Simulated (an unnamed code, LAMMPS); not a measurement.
# Settings and their price: aqueous H3O+ and HSO4-, 2.1 mol of acid per kg of water at 280 K (182 atoms)

Density of this cell: 1.11 g/cm³. The cell holds 182 atoms: 64 O, 2 S and 116 H. Its edges and angles: a = 12.156 Å, b = 12.156 Å, c = 12.156 Å, α = 90.0°, β = 90.0°, γ = 90.0°. 54 H2O, 2 H3O+, 2 HSO4- placed at random, at 1.11 g/cm³; overlaps pushed apart, then 10 ps at 420 K with MMFF94 bonds, angles, torsions, charges and radii (Halgren, J. Comput. Chem. 17, 490 (1996)) in harmonic and 12-6 forms; SPC/E water (Berendsen, Grigera and Straatsma, J. Phys. Chem. 91, 6269 (1987)). Snapshot after 20 ps at 280 K and fixed volume.

Geometry: as in the input.

Reference run: Kohn-Sham DFT, PBE+D4, PAW (set soft_2), plane waves (unnamed code), cutoff 420 eV, Γ point, fixed occupations.

- r.m.s. force component: 0.6682 eV/Å
- pressure: -0.917 GPa
- gap (highest filled to lowest empty level): 4.155 eV
- SCF cycles: 9
- time: 17 s on 4 threads of Intel Xeon 6975P-C (Granite Rapids), shared host

**Question.** The same geometry is run again with each of these changes. How far do the results move, and how long does each run take?
- functional r2SCAN+D4 (500 eV)
- support functions low
- functional PBE0+D4
- cutoff 350 eV

Each row is set against the plane-wave reference (Kohn-Sham DFT, PBE+D4, PAW (set soft_2), plane waves; r.m.s. force component 0.668 eV/Å). Energies are set beside the reference only for runs with its functional, potentials and electron count. The program adds a Pulay correction for the finite basis to its stress, so pressure follows the cutoff otherwise than in a code without one. Times are for 4 threads of Intel Xeon 6975P-C (Granite Rapids), shared host. The reference's time includes ELF and grids, which some other runs skip.

| run | Δ force, r.m.s. (meV/Å) | share of r.m.s. force (%) | Δ energy (meV/atom) | Δ pressure (GPa) | Δ gap (eV) | cycles | time | host memory (GiB) |
| --- | --- | --- | --- | --- | --- | --- | --- | --- |
| reference | - | - | - | - | - | 9 | 17 s | 2.6 |
| functional r2SCAN+D4 (500 eV) | 275 | 41.1 | - | -2.16 | 0.609 | 9 | 36 s | 4.9 |
| support functions low | 12.4 | 1.86 | -6.04 | -0.0802 | 0.0011 | 11 | 100 s | 3.6 |
| functional PBE0+D4 | 375 | 56.1 | - | -2.62 | 2.66 | 17 | 3.9 min | 5.8 |
| cutoff 350 eV | 9.50 | 1.42 | 38.7 | 0.0692 | -0.0096 | 9 | 14 s | 2.0 |

Among the changes of functional, dispersion, potentials or spin set against this reference, functional PBE0+D4 moves the forces most, by 375 meV/Å r.m.s. (56 %). Among numerical settings the force difference runs from 9.5 meV/Å (cutoff 350 eV) to 12 meV/Å (support functions low). At 182 atoms the run with support functions low takes roughly 5.8 times the time of plane waves (whose run also made extra analyses, so the like-for-like ratio is larger), in 11 SCF cycles against 9. Differences between support functions and plane waves include what basis error the plane-wave run still has. The gap changes by +2.66 eV with PBE0 (besides, the parameters of the dispersion term change with the functional). 

[Hosts, paths, dates, database ids (printed as entryN), source tags and the programs' standing remarks are cut or masked in the printed files.]

[The MMFF94 radii named for the starting cell were scaled by 0.96; in molecules described by MMFF94, hydrogen bound to N, O or S took a small fixed 12-6 site in their place.]
